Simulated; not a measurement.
## Optical response of a layer of TiO2 (model structure)

Aim: how much light one layer of TiO2 (model structure) absorbs, and at which energies. The cell was made here by substitution or stacking, whether or not such a phase is known.

Program: an electronic-structure code. Level of theory: DFT, PBE, plane-wave PAW, default files, scalar-relativistic, independent-particle optical response without local fields. Results are calculated unless marked as measured.

## Step 1: Set-up

The cell holds 3 atoms: 1 Ti and 2 O. Cell: a = 3.460 Å, b = 3.460 Å, c = 28.145 Å, α = 90.0°, β = 90.0°, γ = 60.0°. All Sn replaced by Ti in a single layer of SnO2. Vacuum lies along c. The height across the vacuum is the one that the program set for its solve, not the one typed.

## Step 2: Relaxation

The structure was built or cut out here, so it is relaxed before any spectrum is computed.

This step: DFT, PBE, plane-wave PAW, default files, scalar-relativistic, relaxation.

input.yaml

```yaml
crystal:
  lattice:
    - [3.45974378, 0.0, 0.0]
    - [1.7298719, 2.99622601, 0.0]
    - [0.0, 0.0, 18.03074667]
  atoms:
    - { symbol: Ti, position: [0.33333333, 0.33333333, 0.5] }
    - { symbol: O, position: [0.0, 0.0, 0.43975917] }
    - { symbol: O, position: [0.66666667, 0.66666667, 0.56024083] }
  periodic: [true, true, false]
kpoints:
  mp_grid: { grid: [9, 9, 1] }
scf:
  occupations: { method: fermi_dirac, width: 0.05 }
hamiltonian:
  xc: pbe
  pseudopotentials: { kind: paw }
output:
  forces: true
  stress: true
relax:
  f_tol: 0.02
  max_steps: 50
  cell: {}
```

Launch:

```console
$ dft run input.yaml --threads 4 --pin off --max-ram 8192MiB --backend cpu --events-out ev --progress --plain --runs-dir out
```

Numbers of over 12 decimals in the logs are rounded to 6 here.

What it wrote:

```text
Warning: crystal.periodic: the lattice vector that does not repeat stood 0.000° off the slab's normal, 18.031 Å along it as the deck builds it. The run solves the slab on a vector along the normal, 28.145 Å long, with every atom where it was (on the deck's vector they left 15.86 Å outside them, and the widest stretch free of ions among them is 1.09 Å). A fractional position that the run reports is one of the run's ce [...]
crystal.periodic: the lattice vector that does not repeat stood 0.000° off the slab's normal, 18.031 Å along it as the deck builds it. The run solves the slab on a vector along the normal, 28.145 Å long, with every atom where it was (on the deck's vector they left 15.86 Å outside them, and the widest stretch free of ions among them is 1.09 Å). A fractional position that the run reports is one of the run's cell, which [...]
Engine: dft, x86_64-unknown-linux-gnu
Pseudopotentials: kind: paw
Pseudopotential: Ti, paw, valence charge 12, recommended cutoff 420 eV (normal), Ti.paw
Pseudopotential: O, paw, valence charge 6, recommended cutoff 420 eV (normal), O.paw
Functional definition: PBE
  parameter kappa = 0.804
  parameter beta = 0.066725
  exchange = pbe_x(kappa = kappa, mu = beta*pi^2/3)
  correlation = pbe_c(beta = beta)
Crystal: 3 atoms, lattice volume = 291.753 Å³
Basis set: ecut = 420 eV, 5669 PW (Γ), exchange–correlation on 48×48×384 points (8 copies of the dense FFT grid, shifted against one another)
Bands: 16, of which v1, the nominal top of the filled ones, is band 12 counted from 1 (11 counted from 0)
Symmetry: 12 space group operations
Space group: P-3m1 (ITA 164), of the structure as read, at distance tolerance 6.6e-5 Å
k-points: 12 of 81
Non-local potential: Ti, projectors of the file, l = 0: 3, l = 1: 2, l = 2: 3, l = 3: 1
Non-local potential: O, projectors of the file, l = 0: 2, l = 1: 2, l = 2: 1
PAW form: soft (Blöchl's): semilocal exchange-correlation on the pseudo side does not see the compensation charge
PAW one-centre angular grid: Ti, 590 points (default); XC on 64 Gauss nodes
PAW one-centre angular grid: O, 110 points (default); XC on 64 Gauss nodes
Initial density: superposition of atomic densities (neutral atoms: chi_scale 0, normalization atom), corrected by the library's trained network
Initial wavefunctions: pseudopotential atomic-orbital guess
Functional: x = pbe(κ = 0.804, μ = 0.219515), c = pbe(β = 0.066725)
SCF iter   1: F=—  HF=-3635.569924 eV  |F-HF|=—  |Δ(HF+E_count)|=         —  Δρ=1.66e-3  dr2=4.59e-3  ethr=1.77e-3  ⟨swp⟩=9.6  Hψ=1334  notcnv=0
preconditioner: auto → none  [insulator: Δε(μ)=1.477 eV  Ē_g=7.277 eV  σ=0.050 eV  W_gap=1.00  n_scr=16 (ndim 8)  ℏωp=8.7 eV  f_vac=0.814  D(μ)=0.00/eV (n_scr^D=0)  ε∞_Penn≈2.4]
SCF iter   2: F=—  HF=-3635.573244 eV  |F-HF|=—  |Δ(HF+E_count)|=   3.32e-3  Δρ=2.39e-3  dr2=2.15e-2  ethr=1.91e-5  ⟨swp⟩=3.3  Hψ=560  notcnv=0
SCF iter   3: F=—  HF=-3635.572758 eV  |F-HF|=—  |Δ(HF+E_count)|=   4.86e-4  Δρ=1.97e-3  dr2=1.37e-2  ethr=1.91e-5  ⟨swp⟩=3.0  Hψ=451  notcnv=0
SCF iter   4: F=—  HF=-3635.572174 eV  |F-HF|=—  |Δ(HF+E_count)|=   5.84e-4  Δρ=8.58e-4  dr2=2.50e-3  ethr=1.91e-5  ⟨swp⟩=2.0  Hψ=256  notcnv=0
SCF iter   5: F=—  HF=-3635.572345 eV  |F-HF|=—  |Δ(HF+E_count)|=   1.71e-4  Δρ=1.36e-4  dr2=6.67e-5  ethr=1.04e-5  ⟨swp⟩=2.5  Hψ=257  notcnv=0
SCF iter   6: F=—  HF=-3635.572407 eV  |F-HF|=—  |Δ(HF+E_count)|=   6.24e-5  Δρ=2.66e-5  dr2=1.66e-6  ethr=2.78e-7  ⟨swp⟩=2.6  Hψ=349  notcnv=0
SCF iter   7: F=—  HF=-3635.572408 eV  |F-HF|=—  |Δ(HF+E_count)|=   1.08e-6  Δρ=6.33e-6  dr2=1.16e-7  ethr=6.93e-9  ⟨swp⟩=3.1  Hψ=397  notcnv=0
SCF iter   8: F=-3635.572409 eV  HF=-3635.572409 eV  |F-HF|=8.50e-9  |Δ(HF+E_count)|=   8.82e-8  Δρ=1.22e-6  dr2=2.81e-9  ethr=4.17e-10  ⟨swp⟩=5.9  Hψ=733  notcnv=0
SCF 1 converged in 8 iterations: F = -3635.572409 eV  dr2 = 2.81e-9
  greatest PAW one-centre occupation: 0.999 electrons in one spin orbital (limit 2), on the Ti atom at site 0 (counted from 0), in its partial waves of l = 0
relax step   1: F+E_penalty+E_count = -3635.57240854 eV  Δ(F+E_penalty+E_count) = +0.000e0 eV  max|allowed force component| = 3.010e0 eV/Å  Δτ_max = 0.0000 Å  P = -20.276 N/m  Ω = 291.753 Å³  fix = [c, alpha, beta]  reactions: c -0.000 N/m  (8 SCF iters, dr2 threshold 1.00e-7 eV, accepted)
Crystal: 3 atoms, lattice volume = 278.132 Å³
Basis set: ecut = 420 eV, 5483 PW (Γ), exchange–correlation on 48×48×384 points (8 copies of the dense FFT grid, shifted against one another)
Initial density: handed on by an earlier stage of this run
Initial wavefunctions: those handed on with the density
iter 1 solved again at ethr=2.68e-3 eV; its pass at ethr=3.10e-3 eV (dr2=6.44e-1 eV) is discarded
SCF iter   1: F=—  HF=-3637.163926 eV  |F-HF|=—  |Δ(HF+E_count)|=         —  Δρ=1.51e-2  dr2=6.49e-1  ethr=2.68e-3  ⟨swp⟩=1.7  Hψ=1746  notcnv=0
preconditioner: auto → none  [insulator: Δε(μ)=2.075 eV  Ē_g=8.356 eV  σ=0.050 eV  W_gap=1.00  n_scr=16 (ndim 8)  ℏωp=8.9 eV  f_vac=0.821  D(μ)=0.00/eV (n_scr^D=0)  ε∞_Penn≈2.1]
SCF iter   2: F=—  HF=-3637.251376 eV  |F-HF|=—  |Δ(HF+E_count)|=   8.74e-2  Δρ=2.74e-2  dr2=2.52e0  ethr=2.68e-3  ⟨swp⟩=3.2  Hψ=429  notcnv=0  recentre
SCF iter   3: F=—  HF=-3637.035603 eV  |F-HF|=—  |Δ(HF+E_count)|=   2.16e-1  Δρ=1.00e-2  dr2=2.85e-1  ethr=2.68e-3  ⟨swp⟩=2.8  Hψ=454  notcnv=0
SCF iter   4: F=—  HF=-3636.980683 eV  |F-HF|=—  |Δ(HF+E_count)|=   5.49e-2  Δρ=1.82e-3  dr2=6.39e-3  ethr=1.19e-3  ⟨swp⟩=2.8  Hψ=353  notcnv=0
SCF iter   5: F=—  HF=-3636.981386 eV  |F-HF|=—  |Δ(HF+E_count)|=   7.02e-4  Δρ=1.77e-3  dr2=1.10e-2  ethr=2.66e-5  ⟨swp⟩=3.1  Hψ=476  notcnv=0
SCF iter   6: F=—  HF=-3636.979515 eV  |F-HF|=—  |Δ(HF+E_count)|=   1.87e-3  Δρ=3.52e-4  dr2=3.25e-4  ethr=2.66e-5  ⟨swp⟩=2.9  Hψ=375  notcnv=0
SCF iter   7: F=—  HF=-3636.979495 eV  |F-HF|=—  |Δ(HF+E_count)|=   2.00e-5  Δρ=4.77e-5  dr2=7.68e-6  ethr=1.35e-6  ⟨swp⟩=2.2  Hψ=288  notcnv=0
SCF iter   8: F=—  HF=-3636.979598 eV  |F-HF|=—  |Δ(HF+E_count)|=   1.03e-4  Δρ=6.12e-6  dr2=8.53e-8  ethr=1.25e-9  ⟨swp⟩=5.9  Hψ=1084  notcnv=0
SCF iter   9: F=-3636.979598 eV  HF=-3636.979598 eV  |F-HF|=2.97e-9  |Δ(HF+E_count)|=   3.04e-8  Δρ=1.53e-6  dr2=4.54e-9  ethr=3.55e-10  ⟨swp⟩=2.9  Hψ=735  notcnv=0
SCF 2 converged in 9 iterations: F = -3636.979598 eV  dr2 = 4.54e-9
relax step   2: F+E_penalty+E_count = -3636.97959757 eV  Δ(F+E_penalty+E_count) = -1.407e0 eV  max|allowed force component| = 1.016e0 eV/Å  Δτ_max = 0.1961 Å  P = -17.272 N/m  Ω = 278.132 Å³  energy of the carried Pulay correction = +7.216e-3 eV  fix = [c, alpha, beta]  reactions: c -0.000 N/m  (9 SCF iters, dr2 threshold 3.00e-7 eV, accepted)
Crystal: 3 atoms, lattice volume = 251.492 Å³
Basis set: ecut = 420 eV, 4967 PW (Γ), exchange–correlation on 48×48×384 points (8 copies of the dense FFT grid, shifted against one another)
iter 1 solved again at ethr=1.95e-3 eV; its pass at ethr=3.10e-3 eV (dr2=4.68e-1 eV) is discarded
SCF iter   1: F=—  HF=-3637.942428 eV  |F-HF|=—  |Δ(HF+E_count)|=         —  Δρ=1.35e-2  dr2=4.71e-1  ethr=1.95e-3  ⟨swp⟩=1.1  Hψ=1814  notcnv=0
preconditioner: auto → none  [insulator: Δε(μ)=2.604 eV  Ē_g=9.435 eV  σ=0.050 eV  W_gap=1.00  n_scr=16 (ndim 8)  ℏωp=9.4 eV  f_vac=0.823  D(μ)=0.00/eV (n_scr^D=0)  ε∞_Penn≈2.0]
SCF iter   2: F=—  HF=-3638.019487 eV  |F-HF|=—  |Δ(HF+E_count)|=   7.71e-2  Δρ=2.24e-2  dr2=1.37e0  ethr=1.95e-3  ⟨swp⟩=3.2  Hψ=441  notcnv=0  recentre
SCF iter   3: F=—  HF=-3637.843992 eV  |F-HF|=—  |Δ(HF+E_count)|=   1.75e-1  Δρ=5.25e-3  dr2=7.60e-2  ethr=1.95e-3  ⟨swp⟩=3.1  Hψ=466  notcnv=0
SCF iter   4: F=—  HF=-3637.828814 eV  |F-HF|=—  |Δ(HF+E_count)|=   1.52e-2  Δρ=8.28e-4  dr2=7.66e-4  ethr=3.17e-4  ⟨swp⟩=3.2  Hψ=407  notcnv=0
SCF iter   5: F=—  HF=-3637.829183 eV  |F-HF|=—  |Δ(HF+E_count)|=   3.68e-4  Δρ=3.65e-4  dr2=2.52e-4  ethr=3.19e-6  ⟨swp⟩=3.2  Hψ=395  notcnv=0
SCF iter   6: F=—  HF=-3637.829191 eV  |F-HF|=—  |Δ(HF+E_count)|=   7.92e-6  Δρ=1.22e-4  dr2=2.27e-5  ethr=1.05e-6  ⟨swp⟩=2.6  Hψ=305  notcnv=0
SCF iter   7: F=-3637.829191 eV  HF=-3637.829191 eV  |F-HF|=1.67e-8  |Δ(HF+E_count)|=   9.45e-7  Δρ=9.86e-6  dr2=1.33e-7  ethr=1.25e-9  ⟨swp⟩=6.8  Hψ=1172  notcnv=0
SCF 3 converged in 7 iterations: F = -3637.829191 eV  dr2 = 1.33e-7
relax step   3: F+E_penalty+E_count = -3637.82919148 eV  Δ(F+E_penalty+E_count) = -8.496e-1 eV  max|allowed force component| = 7.501e-1 eV/Å  Δτ_max = 0.0665 Å  P = -8.833 N/m  Ω = 251.492 Å³  energy of the carried Pulay correction = +2.238e-2 eV  fix = [c, alpha, beta]  reactions: c -0.000 N/m  (7 SCF iters, dr2 threshold 3.00e-7 eV, accepted)
[...]
relax step   4: F+E_penalty+E_count = -3638.28925874 eV  Δ(F+E_penalty+E_count) = -4.601e-1 eV  max|allowed force component| = 3.973e-1 eV/Å  Δτ_max = 0.0973 Å  P = -2.127 N/m  Ω = 225.909 Å³  energy of the carried Pulay correction = +3.841e-2 eV  fix = [c, alpha, beta]  reactions: c -0.000 N/m  (7 SCF iters, dr2 threshold 3.00e-7 eV, accepted)
[...]
relax step   5: F+E_penalty+E_count = -3638.32696256 eV  Δ(F+E_penalty+E_count) = -3.770e-2 eV  max|allowed force component| = 1.743e-1 eV/Å  Δτ_max = 0.0571 Å  P = +0.550 N/m  Ω = 216.331 Å³  energy of the carried Pulay correction = +4.484e-2 eV  fix = [c, alpha, beta]  reactions: c +0.000 N/m  (7 SCF iters, dr2 threshold 3.00e-7 eV, accepted)
[...]
relax step   6: F+E_penalty+E_count = -3638.32932599 eV  Δ(F+E_penalty+E_count) = -2.363e-3 eV  max|allowed force component| = 1.604e-2 eV/Å  Δτ_max = 0.0159 Å  P = +0.008 N/m  Ω = 218.528 Å³  energy of the carried Pulay correction = +4.334e-2 eV  fix = [c, alpha, beta]  reactions: c +0.000 N/m  (6 SCF iters, dr2 threshold 3.00e-7 eV, accepted)
[...]
relax step   7: F+E_penalty+E_count = -3638.31794324 eV  Δ(F+E_penalty+E_count) = +1.138e-2 eV  max|allowed force component| = 1.617e-2 eV/Å  Δτ_max = 0.0000 Å  P = -0.284 N/m  Ω = 218.528 Å³  fix = [c, alpha, beta]  reactions: c -0.000 N/m  stress off target by 2.84e-1 N/m on what of the cell is left free  SCF on the basis re-selected at this cell (its energy is not comparable with the rows above)  (9 SCF iters)
[...]
relax step   8: F+E_penalty+E_count = -3638.31866764 eV  Δ(F+E_penalty+E_count) = -7.244e-4 eV  max|allowed force component| = 3.720e-4 eV/Å  Δτ_max = 0.0028 Å  P = -0.007 N/m  Ω = 217.855 Å³  energy of the carried Pulay correction = +4.634e-4 eV  fix = [c, alpha, beta]  reactions: c -0.000 N/m  (5 SCF iters, dr2 threshold 1.36e-7 eV, accepted)
Basis set: ecut = 420 eV, 4127 PW (Γ), exchange–correlation on 40×40×384 points (8 copies of the dense FFT grid, shifted against one another)
iter 1 solved again at ethr=6.89e-8 eV; its pass at ethr=3.10e-3 eV (dr2=1.65e-5 eV) is discarded
SCF iter   1: F=—  HF=-3638.318342 eV  |F-HF|=—  |Δ(HF+E_count)|=         —  Δρ=9.07e-6  dr2=4.85e-8  ethr=6.89e-8  ⟨swp⟩=6.9  Hψ=2487  notcnv=0
preconditioner: auto → none  [insulator: Δε(μ)=2.752 eV  Ē_g=9.938 eV  σ=0.050 eV  W_gap=1.00  n_scr=16 (ndim 8)  ℏωp=10.1 eV  f_vac=0.822  D(μ)=0.00/eV (n_scr^D=0)  ε∞_Penn≈2.0]
SCF iter   2: F=—  HF=-3638.318355 eV  |F-HF|=—  |Δ(HF+E_count)|=   1.29e-5  Δρ=5.17e-6  dr2=3.75e-8  ethr=2.02e-10  ⟨swp⟩=3.9  Hψ=468  notcnv=0
SCF iter   3: F=—  HF=-3638.318355 eV  |F-HF|=—  |Δ(HF+E_count)|=   9.52e-9  Δρ=5.01e-6  dr2=4.52e-8  ethr=1.56e-10  ⟨swp⟩=3.1  Hψ=379  notcnv=0
SCF iter   4: F=—  HF=-3638.318355 eV  |F-HF|=—  |Δ(HF+E_count)|=   3.34e-9  Δρ=4.24e-7  dr2=2.31e-10  ethr=1.56e-10  ⟨swp⟩=3.0  Hψ=314  notcnv=0
SCF iter   5: F=-3638.318355 eV  HF=-3638.318355 eV  |F-HF|=2.09e-11  |Δ(HF+E_count)|=  2.21e-10  Δρ=1.63e-7  dr2=1.75e-11  ethr=1.00e-12  ⟨swp⟩=8.1  Hψ=1477  notcnv=0
SCF 9 converged in 5 iterations: F = -3638.318355 eV  dr2 = 1.75e-11
relax step   9: F+E_penalty+E_count = -3638.31835530 eV  Δ(F+E_penalty+E_count) = +3.123e-4 eV  max|allowed force component| = 2.912e-4 eV/Å  Δτ_max = 0.0000 Å  P = -0.016 N/m  Ω = 217.855 Å³  fix = [c, alpha, beta]  reactions: c -0.000 N/m  stress off target by 1.64e-2 N/m on what of the cell is left free  SCF on the basis re-selected at this cell (its energy is not comparable with the rows above)  (5 SCF iters)
basis re-selected at this cell: Δ(F+E_penalty+E_count) = +3.123e-4 eV, ΔP = -0.010 N/m vs the last step (what re-selecting the basis moved, of the pressure what is left beyond the Pulay correction that the steps carried, after the strain that the cell walked since its last selection, with what the two solves' SCF thresholds leave and, on support functions, any second-order correction that the steps lacked; it is no measure of the basis error at this ecutwfc). The dense FFT grid was sized anew with the basis: this SCF ran on 20×20×192 points, the steps before it on 24×24×192, so part of this shift can come from that change (see relax.cell in the input reference). [rest of the remark cut]
SCF converged after 5 iterations
Free energy (F): -3638.318355 eV
Harris-Foulkes:  -3638.318355 eV  (|F-HF|=2.09e-11)
Internal energy: -3638.318355 eV  (E = F + TS)
E sigma→0 (E₀):  -3638.318355 eV
Fermi energy:    -6.903667 eV
--- Per-component energies (eV) ---
  E_band       = -597.975210
  E_kinetic    = 622.106373
  E_local      = -42502.338500  (includes V_loc(G=0)·N_el)
  E_nonlocal   = 98.327696
  E_hartree    = 20866.559851
  E_xc         = -246.081126
  E_vxc        = -311.589182  (∫ρ·V_xc dr)
  E_paw        = -1360.702163  (= ΣΔE_a)
  E_vpaw       = -237.606700  (= ΣTr[D̂ρ^β])
  E_aug_tail   = 0.005136  (compensation charges beyond the density's cutoff)
  E_ewald      = 18883.804378
  E_smearing   = -0.000000  (= −TS)
  E_closure    = -0.000000  (closes the sum)
  Σ components = -3638.318355   (vs F -3638.318355, Δ=0.00e0)
--- Forces (eV/Å), atoms counted from 1 ---
  atom   1  Ti    -0.00000000     0.00000000     0.00000000
  atom   2  O     -0.00000000     0.00000000     0.00029117
  atom   3  O      0.00000000    -0.00000000    -0.00029117
  max |Σ_I F_I| component: 1.39e-17 eV/Å
--- 2D stress c σ (N/m, compression-positive) ---
       -0.016435       0.000000       0.000000
        0.000000      -0.016435       0.000000
        0.000000       0.000000      -0.000000
  P = ½ c Tr σ = -0.0164 N/m
--- Relaxed structure (7 steps of the walk, 7 accepted, 2 SCFs on fresh bases) ---
  F+E_penalty+E_count = -3638.31835530 eV   max|allowed force component| = 2.912e-4 eV/Å   (the final SCF, on the basis selected at the relaxed cell)
  cell:  # Å, volume = 217.8545 Å³
    - [2.989643, -4.9890142491771774e-9, 0]
    - [1.494821, 2.589107, 0]
    - [0, 0, 28.144749]
  atoms:
    - { symbol: Ti, position: [0.333333, 0.333333, 0.320322] }
    - { symbol: O, position: [0, -2.2498662457974307e-18, 0.286044] }
    - { symbol: O, position: [0.666667, 0.666667, 0.354600] }
```

The job ended after 4.2 s (4 threads of AMD EPYC 9R45, shared host; peak memory 0.61 GiB; 14 s of CPU time).

With the open boundary the program solves in a cell lengthened to 28.1 Å along the normal; volumes below are of that cell.

Step by step:

```tsv
step	energy less that of the first step (eV)	largest force component (eV/Å)	volume (Å³)
1	0.0000	3.0102	291.75
2	-1.4072	1.0159	278.13
3	-2.2568	0.7501	251.49
4	-2.7169	0.3973	225.91
5	-2.7546	0.1743	216.33
6	-2.7569	0.0160	218.53
7*	-2.7455	0.0162	218.53
8	-2.7463	0.0004	217.85
9*	-2.7459	0.0003	217.85
```

Relaxation steps marked * repeat the geometry before them on a plane-wave basis chosen anew for their cell, so energy and pressure can jump there.

Forces are held to the 12 operations that the run works with; a distortion that breaks them can't arise in this run.

```tsv
cell as run	before	after	change
a (Å)	3.460	2.990	-13.6 %
b (Å)	3.460	2.990	-13.6 %
```

The atoms that moved most (Å, along periodic axes as changes of fractional coordinates times the final cell, across vacuum about the mean position):

```tsv
atom	dx	dy	dz	length
O2	0.000	0.000	0.121	0.121
O3	0.000	0.000	-0.121	0.121
```

The relaxed structure:

```xyz
3
Lattice="2.9896 0.0000 0.0000 1.4948 2.5891 0.0000 0.0000 0.0000 28.1447" Properties=species:S:1:pos:R:3
Ti    1.4948    0.8630    9.0154
O     0.0000    0.0000    8.0506
O     2.9896    1.7261    9.9801
```

The relaxation ends with a largest force component of 2.9e-4 eV/Å.

## Step 3: Ground state and bands

First the ground state: is it a metal or has it a gap?

This step: DFT, PBE, plane-wave PAW, default files, scalar-relativistic, ground state.

The cell differs from the one that the last finished run ended in (c 28.145 → 16.930 Å).

input.yaml

```yaml
crystal:
  lattice:
    - [2.9896428467, -5.0e-09, 0.0]
    - [1.4948214277, 2.589106651, 0.0]
    - [0.0, 0.0, 16.93]
  atoms:
    - { symbol: Ti, position: [0.3333333333, 0.3333333333, 0.5] }
    - { symbol: O, position: [0.0, 0.0, 0.4430153489] }
    - { symbol: O, position: [0.6666666667, 0.6666666667, 0.5569846511] }
kpoints:
  mp_grid: { grid: [10, 10, 1] }
  band_path:
    path:
      - [0.0, 0.0, 0.0]
      - [0.0, -0.5, 0.0]
      - [0.33333333, -0.33333333, 0.0]
      - [0.0, 0.0, 0.0]
    npoints: 20
scf:
  occupations: { method: fermi_dirac, width: 0.05 }
  n_extra_bands: 7
hamiltonian:
  xc: pbe
  pseudopotentials: { kind: paw }
output:
  forces: true
  stress: true
  populations: true
  write_bands: true
```

What it wrote:

```text
[...]
Crystal: 3 atoms, lattice volume = 131.047 Å³
Basis set: ecut = 420 eV, 2481 PW (Γ), exchange–correlation on 40×40×240 points (8 copies of the dense FFT grid, shifted against one another)
Bands: 19, of which v1, the nominal top of the filled ones, is band 12 counted from 1 (11 counted from 0)
Symmetry: 12 space group operations
[...]
k-points: 14 of 100
[...]
SCF iter   1: F=—  HF=-3638.318146 eV  |F-HF|=—  |Δ(HF+E_count)|=         —  Δρ=2.81e-3  dr2=3.96e-3  ethr=1.77e-3  ⟨swp⟩=7.5  Hψ=1567  notcnv=0
[...]
SCF iter   7: F=-3638.318404 eV  HF=-3638.318404 eV  |F-HF|=4.84e-8  |Δ(HF+E_count)|=   5.30e-7  Δρ=3.43e-6  dr2=5.94e-9  ethr=4.17e-10  ⟨swp⟩=10.1  Hψ=1298  notcnv=0
SCF 1 converged in 7 iterations: F = -3638.318404 eV  dr2 = 5.94e-9
[...]
NSCF: frozen V_eff on 61 k-points
SCF converged after 7 iterations
Free energy (F): -3638.318404 eV
[...]
Internal energy: -3638.318404 eV  (E = F + TS)
E sigma→0 (E₀):  -3638.318404 eV
Fermi energy:    -2.904252 eV
[...]
--- Forces (eV/Å), atoms counted from 1 ---
  atom   1  Ti     0.00000000     0.00000000     0.00000000
  atom   2  O      0.00000000    -0.00000000     0.00034593
  atom   3  O      0.00000000     0.00000000    -0.00034593
  max |Σ_I F_I| component: 1.08e-19 eV/Å
--- Stress (GPa, compression-positive) ---
       -0.009426      -0.000000      -0.000000
       -0.000000      -0.009426      -0.000000
       -0.000000      -0.000000      -0.002234
  P = ⅓ Tr σ = -0.0070 GPa (-0.070 kbar)
--- Band table (eV; the first three rows and the last of 14) ---
  k-point 0: bands = [... 8 lower, -7.9159, -4.9422, -4.4787, -4.4787, -1.5885, -1.5885, 0.1176, 2.5941, ... 3 higher]
  k-point 1: bands = [... 8 lower, -7.7930, -4.9964, -4.7128, -4.6930, -1.4545, -1.3578, 0.0779, 2.2565, ... 3 higher]
  k-point 2: bands = [... 8 lower, -7.4393, -5.9534, -5.1109, -4.3958, -1.2624, -0.9198, -0.0593, 1.7520, ... 3 higher]
  k-point 13: bands = [... 8 lower, -6.9464, -5.8502, -5.7717, -5.2216, -1.3351, -0.3779, -0.3011, 1.9697, ... 3 higher]
--- Löwdin populations: 3 sites ---
  site symbol       q [e]
     0     Ti     10.6507
     1      O      6.6272
     2      O      6.6272
  spilling = 0.003952 (of n_electrons = 24.000000)
```

The job ended after 0.75 s (4 threads; peak memory 0.45 GiB).

Read-outs, printed or worked out from the files:

```
free energy                  : -3638.3184 eV
Fermi energy                 : -2.904 eV
gap by band count            : 2.719 eV
electrons                    : 24
symmetry operations          : 12
gap on the k-mesh            : 2.719 eV
gap on the path              : 2.704 eV
least direct gap on the path : 2.890 eV
```

There is a gap, 2.70 eV on the path, so no carriers' term is needed.

The electronic bands at the labelled points (eV, zero at the Fermi level; v1 is the highest filled band, c1 the lowest empty one):

```tsv
point	v4	v3	v2	v1	c1	c2	c3	c4
Γ	-5.01	-2.04	-1.57	-1.57	1.32	1.32	3.02	5.50
halfway	-4.38	-3.42	-2.39	-1.44	1.71	2.17	2.74	4.53
M	-3.94	-3.08	-2.60	-2.04	1.56	2.35	2.42	4.93
halfway	-3.39	-3.33	-2.88	-2.14	1.63	2.43	2.50	4.92
K	-4.16	-2.82	-2.82	-2.46	1.52	2.59	2.59	4.89
halfway	-4.23	-3.30	-2.89	-1.41	2.01	2.14	2.62	4.67
Γ	-5.01	-2.04	-1.57	-1.57	1.32	1.32	3.02	5.50
```

(Continued in part 2 of 2.)

[Logs are printed without paths, hosts, clocks, repeated set-up lines and the standing remarks that a program may print on its own settings, such as how far it seeks lower states.]

[Hosts, paths, dates, database ids (printed as entryN), source tags and the programs' standing remarks are cut or masked in the printed files.]
